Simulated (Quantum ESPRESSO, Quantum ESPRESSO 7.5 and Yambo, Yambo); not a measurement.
**CF (chair-type functionalised monolayer): G0W0 with Yambo, start to end**

How does a plane-wave GW calculation on CF (chair-type functionalised monolayer) run from the first input to the gap?

Main program and level: Quantum ESPRESSO 7.5 and Yambo 5.3.0; PBE and many-body steps on it, plane waves.

**Experimental background.**

- Gap 3 eV: optical gap from absorption onset; lower bound for the real band gap; optical absorption spectroscopy; monolayer (highly fluorinated graphene on quartz, XeF2 at 70 C) (“Fluorographene: Two Dimensional Counterpart of Teflon”, 2010, arxiv:1006.3016).

### Step 1. Set-up

The cell holds 4 atoms: 2 C and 2 F. Cell: a = 2.607 Å, b = 2.607 Å, c = 15.000 Å, α = 90.0°, β = 90.0°, γ = 120.0°. Vacuum lies along c.

The structure was relaxed with PBE. The runs that relaxed it are not among those shown.

### Step 2. Ground state

This step: Quantum ESPRESSO 7.5; DFT, PBE, plane waves, norm-conserving pseudopotentials.

The ground-state density comes first.

Contents of pw.in:

```
&control
  calculation = 'scf'
  prefix = 'x'
  outdir = 'o'
  pseudo_dir = 'pseudo'
/
&system
  ibrav = 0
  nat = 4
  ntyp = 2
  ecutwfc = 74.0
  nbnd = 17
  force_symmorphic = .true.
/
&electrons
  conv_thr = 1e-10
  electron_maxstep = 80
  mixing_beta = 0.5
/
ATOMIC_SPECIES
  C 12.011 C.upf
  F 18.998 F.upf
CELL_PARAMETERS angstrom
  2.6065076757 0.0000000001 0.0000000000
  -1.3032538379 2.2573018622 0.0000000000
  0.0000000000 0.0000000000 15.0000000000
ATOMIC_POSITIONS crystal
  C 0.3333333333 0.6666666667 0.5163894694
  C 0.6666666667 0.3333333333 0.4836105306
  F 0.3333333333 0.6666666667 0.6078480393
  F 0.6666666667 0.3333333333 0.3921519607
K_POINTS automatic
  15 15 1 0 0 0
```

Launch:

```
> OMP_NUM_THREADS=1 mpirun -n 8 pw.x -nk 8 -in pw.in > pw.out
```

What it wrote:

```text
Program PWSCF v.7.5 starts

     This program is part of the open-source Quantum ESPRESSO suite
     for quantum simulation of materials; please cite
         "P. Giannozzi et al., J. Phys.:Condens. Matter 21 395502 (2009);
         "P. Giannozzi et al., J. Phys.:Condens. Matter 29 465901 (2017);
         "P. Giannozzi et al., J. Chem. Phys. 152 154105 (2020);
     in publications or presentations arising from this work. More details at
     Message from routine setup:
     using ibrav=0 with symmetry is DISCOURAGED, use correct ibrav instead

     G-vector sticks info

     bravais-lattice index     =            0
     lattice parameter (alat)  =       4.9256  a.u.
     unit-cell volume          =     595.5751 (a.u.)^3
     number of atoms/cell      =            4
     number of atomic types    =            2
     number of electrons       =        22.00
     number of Kohn-Sham states=           17
     kinetic-energy cutoff     =      74.0000  Ry
     charge density cutoff     =     296.0000  Ry
     scf convergence threshold =      1.0E-10
     mixing beta               =       0.5000
     number of iterations used =            8  plain     mixing
     Exchange-correlation= PBE
                           (   1   4   3   4   0   0   0)

     celldm(1)=   4.925586  celldm(2)=   0.000000  celldm(3)=   0.000000
     celldm(4)=   0.000000  celldm(5)=   0.000000  celldm(6)=   0.000000

     crystal axes: (cart. coord. in units of alat)
               a(1) = (   1.000000   0.000000   0.000000 )
               a(2) = (  -0.500000   0.866025   0.000000 )
               a(3) = (   0.000000   0.000000   5.754827 )

     reciprocal axes: (cart. coord. in units 2 pi/alat)
               b(1) = (  1.000000  0.577350 -0.000000 )
               b(2) = ( -0.000000  1.154701  0.000000 )
               b(3) = (  0.000000 -0.000000  0.173767 )
     Pseudo is Norm-conserving + core correction, Zval =  4.0
     Generated using ONCVPSP code by D. R. Hamann
     Using radial grid of 1248 points,  4 beta functions with:
     Pseudo is Norm-conserving + core correction, Zval =  7.0
     Generated using ONCVPSP code by D. R. Hamann
     Using radial grid of  832 points,  5 beta functions with:
     C                 4.00    12.01100     C ( 1.00)
     F                 7.00    18.99800     F ( 1.00)

     12 Sym. Ops., with inversion, found

   Cartesian axes

     site n.     atom                  positions (alat units)
         1        C      tau(   1) = (  -0.0000000   0.5773503   2.9717319  )
         2        C      tau(   2) = (   0.5000000   0.2886751   2.7830948  )
         3        F      tau(   3) = (  -0.0000000   0.5773503   3.4980601  )
         4        F      tau(   4) = (   0.5000000   0.2886751   2.2567666  )

     number of k points=    27
                       cart. coord. in units 2pi/alat
        k(    1) = (   0.0000000   0.0000000   0.0000000), wk =   0.0088889
        k(    2) = (  -0.0000000   0.0769800   0.0000000), wk =   0.0533333
        k(    3) = (  -0.0000000   0.1539601   0.0000000), wk =   0.0533333
        k(    4) = (  -0.0000000   0.2309401   0.0000000), wk =   0.0533333
        k(    5) = (  -0.0000000   0.3079201   0.0000000), wk =   0.0533333
        k(    6) = (  -0.0000000   0.3849002   0.0000000), wk =   0.0533333
        k(    7) = (  -0.0000000   0.4618802   0.0000000), wk =   0.0533333
        k(    8) = (  -0.0000000   0.5388603   0.0000000), wk =   0.0533333
        k(    9) = (   0.0666667   0.1154701   0.0000000), wk =   0.0533333
        k(   10) = (   0.0666667   0.1924501   0.0000000), wk =   0.1066667
     [... 15 further rows ...]
        k(   26) = (   0.2666667   0.5388603   0.0000000), wk =   0.1066667
        k(   27) = (   0.3333333   0.5773503   0.0000000), wk =   0.0177778

     Dense  grid:    51425 G-vectors     FFT dimensions: (  27,  27, 160)

     Initial potential from superposition of free atoms

     starting charge      21.9999, renormalised to      22.0000
     Starting wfcs are   16 randomized atomic wfcs +    1 random wfcs

     per-process dynamical memory:    42.3 Mb

     Self-consistent Calculation

     iteration #  1     ecut=    74.00 Ry     beta= 0.50

     Threshold (ethr) on eigenvalues was too large:
     Diagonalizing with lowered threshold

     total energy              =    -122.58801254 Ry
     estimated scf accuracy    <       0.19185971 Ry

     iteration #  2     ecut=    74.00 Ry     beta= 0.50

     total energy              =    -122.60274213 Ry
     estimated scf accuracy    <       0.03626709 Ry

     iteration #  3     ecut=    74.00 Ry     beta= 0.50

     total energy              =    -122.60733810 Ry
     estimated scf accuracy    <       0.00749576 Ry

     iteration #  4     ecut=    74.00 Ry     beta= 0.50

     total energy              =    -122.60807809 Ry
     estimated scf accuracy    <       0.00021747 Ry

     iteration #  5     ecut=    74.00 Ry     beta= 0.50

     total energy              =    -122.60809884 Ry
     estimated scf accuracy    <       0.00001798 Ry

     iteration #  6     ecut=    74.00 Ry     beta= 0.50

     total energy              =    -122.60810178 Ry
     estimated scf accuracy    <       0.00000035 Ry

     iteration #  7     ecut=    74.00 Ry     beta= 0.50

     total energy              =    -122.60810188 Ry
     estimated scf accuracy    <       0.00000002 Ry

     iteration #  8     ecut=    74.00 Ry     beta= 0.50

     total energy              =    -122.60810188 Ry
     estimated scf accuracy    <          9.9E-10 Ry

     iteration #  9     ecut=    74.00 Ry     beta= 0.50

     End of self-consistent calculation

          k = 0.0000 0.0000 0.0000 (  6437 PWs)   bands (ev):

   -28.4357 -27.9356 -19.1549 -11.9588  -9.0006  -7.1582  -7.1582  -5.9923
    -5.9923  -2.8997  -2.8997   0.2999   4.4289   4.4853   4.4853   4.8910
     5.9591

          k =-0.0000 0.0770 0.0000 (  6425 PWs)   bands (ev):

   -28.3970 -27.9079 -19.0870 -11.9233  -9.0329  -7.4565  -7.2544  -6.0690
    -6.0080  -3.2047  -3.0074   0.5474   4.4744   4.6107   4.7810   5.0439
     6.0855

          k =-0.0000 0.1540 0.0000 (  6413 PWs)   bands (ev):

   -28.2855 -27.8290 -18.8836 -11.8250  -9.1456  -8.2350  -7.5166  -6.2846
    -6.0567  -3.9089  -3.2689   1.0765   4.5712   4.9672   5.5112   5.5703
     6.4544

          k =-0.0000 0.2309 0.0000 (  6410 PWs)   bands (ev):

     [... further k-points ...]

     highest occupied, lowest unoccupied level (ev):    -2.8997    0.2999

!    total energy              =    -122.60810189 Ry
     estimated scf accuracy    <          6.3E-11 Ry

     The total energy is the sum of the following terms:
     one-electron contribution =    -678.50825093 Ry
     hartree contribution      =     346.12310445 Ry
     xc contribution           =     -30.58130384 Ry
     ewald contribution        =     240.35834844 Ry

     convergence has been achieved in   9 iterations

     XML data file, charge density, pseudopotentials, collected wavefunctions

=------------------------------------------------------------------------------=
   JOB DONE.
=------------------------------------------------------------------------------=
```

Run time: 11 s. Hardware: 8 MPI ranks of Intel Xeon 6975P-C (Granite Rapids), shared host; peak memory 0.67 GiB; 83 s of CPU time.

This step gave:

```
total energy               : -1668.1682 eV
gap                        : 3.200 eV
k of the valence top       : 0, 0, 0
k of the conduction bottom : 0, 0, 0
least direct gap           : 3.200 eV
```

The gap is direct, at Γ.

### Step 3. Bands along the symmetry lines

The cheap functional maps the bands first; the places of the edges decide which points the dearer methods must see.

Contents of pw.in:

```
&control
  calculation = 'bands'
  prefix = 'x'
  outdir = 'o'
  pseudo_dir = 'pseudo'
/
&system
  ibrav = 0
  nat = 4
  ntyp = 2
  ecutwfc = 74.0
  nbnd = 17
  force_symmorphic = .true.
/
&electrons
  conv_thr = 1e-9
  electron_maxstep = 80
  diago_full_acc = .true.
  diago_thr_init = 5e-6
/
ATOMIC_SPECIES
  C 12.011 C.upf
  F 18.998 F.upf
CELL_PARAMETERS angstrom
  2.6065076757 0.0000000001 0.0000000000
  -1.3032538379 2.2573018622 0.0000000000
  0.0000000000 0.0000000000 15.0000000000
ATOMIC_POSITIONS crystal
  C 0.3333333333 0.6666666667 0.5163894694
  C 0.6666666667 0.3333333333 0.4836105306
  F 0.3333333333 0.6666666667 0.6078480393
  F 0.6666666667 0.3333333333 0.3921519607
K_POINTS crystal
  25
  0.00000000 0.00000000 0.00000000 1
  0.06250000 0.00000000 0.00000000 1
  0.12500000 0.00000000 0.00000000 1
  0.18750000 0.00000000 0.00000000 1
  0.25000000 0.00000000 0.00000000 1
  0.31250000 0.00000000 0.00000000 1
  0.37500000 0.00000000 0.00000000 1
  0.43750000 0.00000000 0.00000000 1
  0.50000000 0.00000000 0.00000000 1
  0.47916667 0.04166667 0.00000000 1
  0.45833333 0.08333333 0.00000000 1
  0.43750000 0.12500000 0.00000000 1
  0.41666666 0.16666666 0.00000000 1
  0.39583333 0.20833333 0.00000000 1
  0.37500000 0.25000000 0.00000000 1
  0.35416666 0.29166666 0.00000000 1
  0.33333333 0.33333333 0.00000000 1
  0.29166666 0.29166666 0.00000000 1
  0.25000000 0.25000000 0.00000000 1
  0.20833333 0.20833333 0.00000000 1
  0.16666666 0.16666666 0.00000000 1
  0.12500000 0.12500000 0.00000000 1
  0.08333333 0.08333333 0.00000000 1
  0.04166667 0.04166667 0.00000000 1
  0.00000000 0.00000000 0.00000000 1
```

What it wrote:

```text
[banner, memory and clock lines left out]
Program PWSCF v.7.5 starts

     Atomic positions and unit cell read from directory:
     o/x.save/

     Message from routine setup:
     using ibrav=0 with symmetry is DISCOURAGED, use correct ibrav instead

     G-vector sticks info

     bravais-lattice index     =            0
     lattice parameter (alat)  =       4.9256  a.u.
     unit-cell volume          =     595.5751 (a.u.)^3
     number of atoms/cell      =            4
     number of atomic types    =            2
     number of electrons       =        22.00
     number of Kohn-Sham states=           17
     kinetic-energy cutoff     =      74.0000  Ry
     charge density cutoff     =     296.0000  Ry
     Exchange-correlation= PBE
                           (   1   4   3   4   0   0   0)

     celldm(1)=   4.925586  celldm(2)=   0.000000  celldm(3)=   0.000000
     celldm(4)=   0.000000  celldm(5)=   0.000000  celldm(6)=   0.000000

     crystal axes: (cart. coord. in units of alat)
               a(1) = (   1.000000   0.000000   0.000000 )
               a(2) = (  -0.500000   0.866025   0.000000 )
               a(3) = (   0.000000   0.000000   5.754827 )

     reciprocal axes: (cart. coord. in units 2 pi/alat)
               b(1) = (  1.000000  0.577350 -0.000000 )
               b(2) = ( -0.000000  1.154701  0.000000 )
               b(3) = (  0.000000 -0.000000  0.173767 )
     Pseudo is Norm-conserving + core correction, Zval =  4.0
     Generated using ONCVPSP code by D. R. Hamann
     Using radial grid of 1248 points,  4 beta functions with:
     Pseudo is Norm-conserving + core correction, Zval =  7.0
     Generated using ONCVPSP code by D. R. Hamann
     Using radial grid of  832 points,  5 beta functions with:
     C                 4.00    12.01100     C ( 1.00)
     F                 7.00    18.99800     F ( 1.00)

     12 Sym. Ops., with inversion, found

   Cartesian axes

     site n.     atom                  positions (alat units)
         1        C      tau(   1) = (  -0.0000000   0.5773503   2.9717319  )
         2        C      tau(   2) = (   0.5000000   0.2886751   2.7830948  )
         3        F      tau(   3) = (  -0.0000000   0.5773503   3.4980601  )
         4        F      tau(   4) = (   0.5000000   0.2886751   2.2567666  )

     number of k points=    25
                       cart. coord. in units 2pi/alat
        k(    1) = (   0.0000000   0.0000000   0.0000000), wk =   0.0800000
        k(    2) = (   0.0625000   0.0360844   0.0000000), wk =   0.0800000
        k(    3) = (   0.1250000   0.0721688   0.0000000), wk =   0.0800000
[...]
[... 13 further rows ...]
        k(   24) = (   0.0416667   0.0721688   0.0000000), wk =   0.0800000
        k(   25) = (   0.0000000   0.0000000   0.0000000), wk =   0.0800000

     Dense  grid:    51425 G-vectors     FFT dimensions: (  27,  27, 160)

     The potential is recalculated from file :
     o/x.save/charge-density

     Starting wfcs are   16 randomized atomic wfcs +    1 random wfcs

     Band Structure Calculation

     End of band structure calculation

          k = 0.0000 0.0000 0.0000 (  6437 PWs)   bands (ev):

   -28.4358 -27.9357 -19.1549 -11.9588  -9.0007  -7.1582  -7.1582  -5.9924
    -5.9924  -2.8997  -2.8997   0.2999   4.4288   4.4853   4.4853   4.8910
     5.9591

          k = 0.0625 0.0361 0.0000 (  6421 PWs)   bands (ev):

   -28.4017 -27.9113 -19.0952 -11.9276  -9.0289  -7.4215  -7.2431  -6.0598
[...]
6.0703

          k = 0.1250 0.0722 0.0000 (  6409 PWs)   bands (ev):

[...]
6.3959

[...]
k = 0.0417 0.0722 0.0000 (  6429 PWs)   bands (ev):

[...]
6.1071

          k = 0.0000 0.0000 0.0000 (  6437 PWs)   bands (ev):

   -28.4358 -27.9357 -19.1549 -11.9588  -9.0007  -7.1582  -7.1582  -5.9924
    -5.9924  -2.8997  -2.8997   0.2999   4.4288   4.4853   4.4853   4.8910
     5.9591

     XML data file, pseudopotentials, collected wavefunctions
```

Wall time 4.2 s (8 MPI ranks); peak memory 0.6 GiB.

Numbers from this step:

* gap: 3.200 eV
* k of the valence top: 0, 0, 0
* k of the conduction bottom: 0, 0, 0
* least direct gap: 3.200 eV

The gap is 3.200 eV, as in the run before at this level.

The electronic bands at the labelled points (eV, zero at the top of the highest filled band):

```tsv
point	band 8	band 9	band 10	band 11	band 12	band 13	band 14	band 15
Γ	-3.09	-3.09	0.00	0.00	3.20	7.33	7.38	7.38
halfway	-3.92	-3.31	-2.44	-0.89	4.83	7.78	9.05	9.74
M	-4.58	-4.03	-3.55	-1.41	5.46	8.73	8.98	12.68
halfway	-4.76	-3.85	-3.67	-2.16	7.38	9.14	9.53	11.82
K	-4.99	-3.63	-3.63	-2.95	8.92	8.92	11.01	12.42
halfway	-3.83	-3.81	-2.47	-1.50	5.65	8.79	9.65	9.71
Γ	-3.09	-3.09	0.00	0.00	3.20	7.33	7.38	7.38
```

### Step 4. Empty states on the mesh, 9×9×1 mesh, 36 bands

The sums over transitions need many empty states on a uniform mesh; this step solves for them.

Contents of pw.in:

```
&control
  calculation = 'nscf'
  prefix = 'x'
  outdir = 'o'
  pseudo_dir = 'pseudo'
/
&system
  ibrav = 0
  nat = 4
  ntyp = 2
  ecutwfc = 74.0
  nbnd = 36
  force_symmorphic = .true.
/
&electrons
  conv_thr = 1e-9
  electron_maxstep = 80
  diago_full_acc = .true.
  diago_thr_init = 5e-6
/
ATOMIC_SPECIES
  C 12.011 C.upf
  F 18.998 F.upf
CELL_PARAMETERS angstrom
  2.6065076757 0.0000000001 0.0000000000
  -1.3032538379 2.2573018622 0.0000000000
  0.0000000000 0.0000000000 15.0000000000
ATOMIC_POSITIONS crystal
  C 0.3333333333 0.6666666667 0.5163894694
  C 0.6666666667 0.3333333333 0.4836105306
  F 0.3333333333 0.6666666667 0.6078480393
  F 0.6666666667 0.3333333333 0.3921519607
K_POINTS automatic
  9 9 1 0 0 0
```

Launch:

```
> OMP_NUM_THREADS=1 mpirun -n 8 pw.x -nk 4 -in pw.in > pw.out
```

What it wrote:

```text
[banner, memory and clock lines left out]
Program PWSCF v.7.5 starts

     Atomic positions and unit cell read from directory:
     o/x.save/

     Message from routine setup:
     using ibrav=0 with symmetry is DISCOURAGED, use correct ibrav instead

     bravais-lattice index     =            0
     lattice parameter (alat)  =       4.9256  a.u.
     unit-cell volume          =     595.5751 (a.u.)^3
     number of atoms/cell      =            4
     number of atomic types    =            2
     number of electrons       =        22.00
     number of Kohn-Sham states=           36
     kinetic-energy cutoff     =      74.0000  Ry
     charge density cutoff     =     296.0000  Ry
     Exchange-correlation= PBE
                           (   1   4   3   4   0   0   0)

     celldm(1)=   4.925586  celldm(2)=   0.000000  celldm(3)=   0.000000
     celldm(4)=   0.000000  celldm(5)=   0.000000  celldm(6)=   0.000000

     crystal axes: (cart. coord. in units of alat)
               a(1) = (   1.000000   0.000000   0.000000 )
               a(2) = (  -0.500000   0.866025   0.000000 )
               a(3) = (   0.000000   0.000000   5.754827 )

     reciprocal axes: (cart. coord. in units 2 pi/alat)
               b(1) = (  1.000000  0.577350 -0.000000 )
               b(2) = ( -0.000000  1.154701  0.000000 )
               b(3) = (  0.000000 -0.000000  0.173767 )
     Pseudo is Norm-conserving + core correction, Zval =  4.0
     Generated using ONCVPSP code by D. R. Hamann
     Using radial grid of 1248 points,  4 beta functions with:
     Pseudo is Norm-conserving + core correction, Zval =  7.0
     Generated using ONCVPSP code by D. R. Hamann
     Using radial grid of  832 points,  5 beta functions with:
     C                 4.00    12.01100     C ( 1.00)
     F                 7.00    18.99800     F ( 1.00)

     12 Sym. Ops., with inversion, found

   Cartesian axes

     site n.     atom                  positions (alat units)
         1        C      tau(   1) = (  -0.0000000   0.5773503   2.9717319  )
         2        C      tau(   2) = (   0.5000000   0.2886751   2.7830948  )
         3        F      tau(   3) = (  -0.0000000   0.5773503   3.4980601  )
         4        F      tau(   4) = (   0.5000000   0.2886751   2.2567666  )

     number of k points=    12
                       cart. coord. in units 2pi/alat
        k(    1) = (   0.0000000   0.0000000   0.0000000), wk =   0.0246914
        k(    2) = (  -0.0000000   0.1283001   0.0000000), wk =   0.1481481
        k(    3) = (  -0.0000000   0.2566001   0.0000000), wk =   0.1481481
[...]
k(   11) = (   0.2222222   0.5132002   0.0000000), wk =   0.2962963
        k(   12) = (   0.3333333   0.5773503   0.0000000), wk =   0.0493827

     Dense  grid:    51425 G-vectors     FFT dimensions: (  27,  27, 160)

     The potential is recalculated from file :
     o/x.save/charge-density

     Starting wfcs are   16 randomized atomic wfcs +   20 random wfcs

     Band Structure Calculation

     End of band structure calculation

          k = 0.0000 0.0000 0.0000 (  6437 PWs)   bands (ev):

   -28.4358 -27.9357 -19.1549 -11.9588  -9.0007  -7.1582  -7.1582  -5.9924
    -5.9924  -2.8997  -2.8997   0.2999   4.4288   4.4853   4.4853   4.8910
     5.9591   7.5618   8.7863   9.4532  11.1366  11.8383  12.2503  14.7641
[...]
27.7474  29.1158  29.1158  29.5414

          k =-0.0000 0.1283 0.0000 (  6411 PWs)   bands (ev):

[...]
26.1373  27.6740  27.9175  28.4961

          k =-0.0000 0.2566 0.0000 (  6400 PWs)   bands (ev):

[...]
7.2496   8.9450   9.5270   9.9536  11.3124  13.0966  13.7397  15.5101
    17.5079  18.9116  19.2585  20.6932  21.0858  22.2442  22.6112  23.2322
    24.5175  24.7810  25.8948  26.6692

          k =-0.0000 0.3849 0.0000 (  6394 PWs)   bands (ev):

     [... further k-points ...]

     highest occupied, lowest unoccupied level (ev):    -2.8997    0.2999

     XML data file, pseudopotentials, collected wavefunctions
```

Run time: 3.5 s. Hardware: 8 MPI ranks; peak memory 0.49 GiB; 25 s of CPU time.

This step gave:

| Item | Value |
| --- | --- |
| gap | 3.200 eV |
| k of the valence top | 0, 0, 0 |
| k of the conduction bottom | 0, 0, 0 |
| least direct gap | 3.200 eV |
| k points computed | 12 |
| lowest point of the top converged band, above the valence top | 25.01 eV |

On this mesh the gap is 3.200 eV.

[end of part 1 of 2]

[Paths, hosts, dates, memory and timing lines, banners, echoed tables and standing remarks are left out of the program output.]

[Logs are printed without paths, hosts, clocks, repeated set-up lines and the standing remarks that a program may print on its own settings, such as how far it seeks lower states.]

[Runs of the session that timed out or met a known fault of the program may be left out.]

[Hosts, paths, dates, database ids (printed as entryN), source tags and the programs' standing remarks are cut or masked in the printed files.]
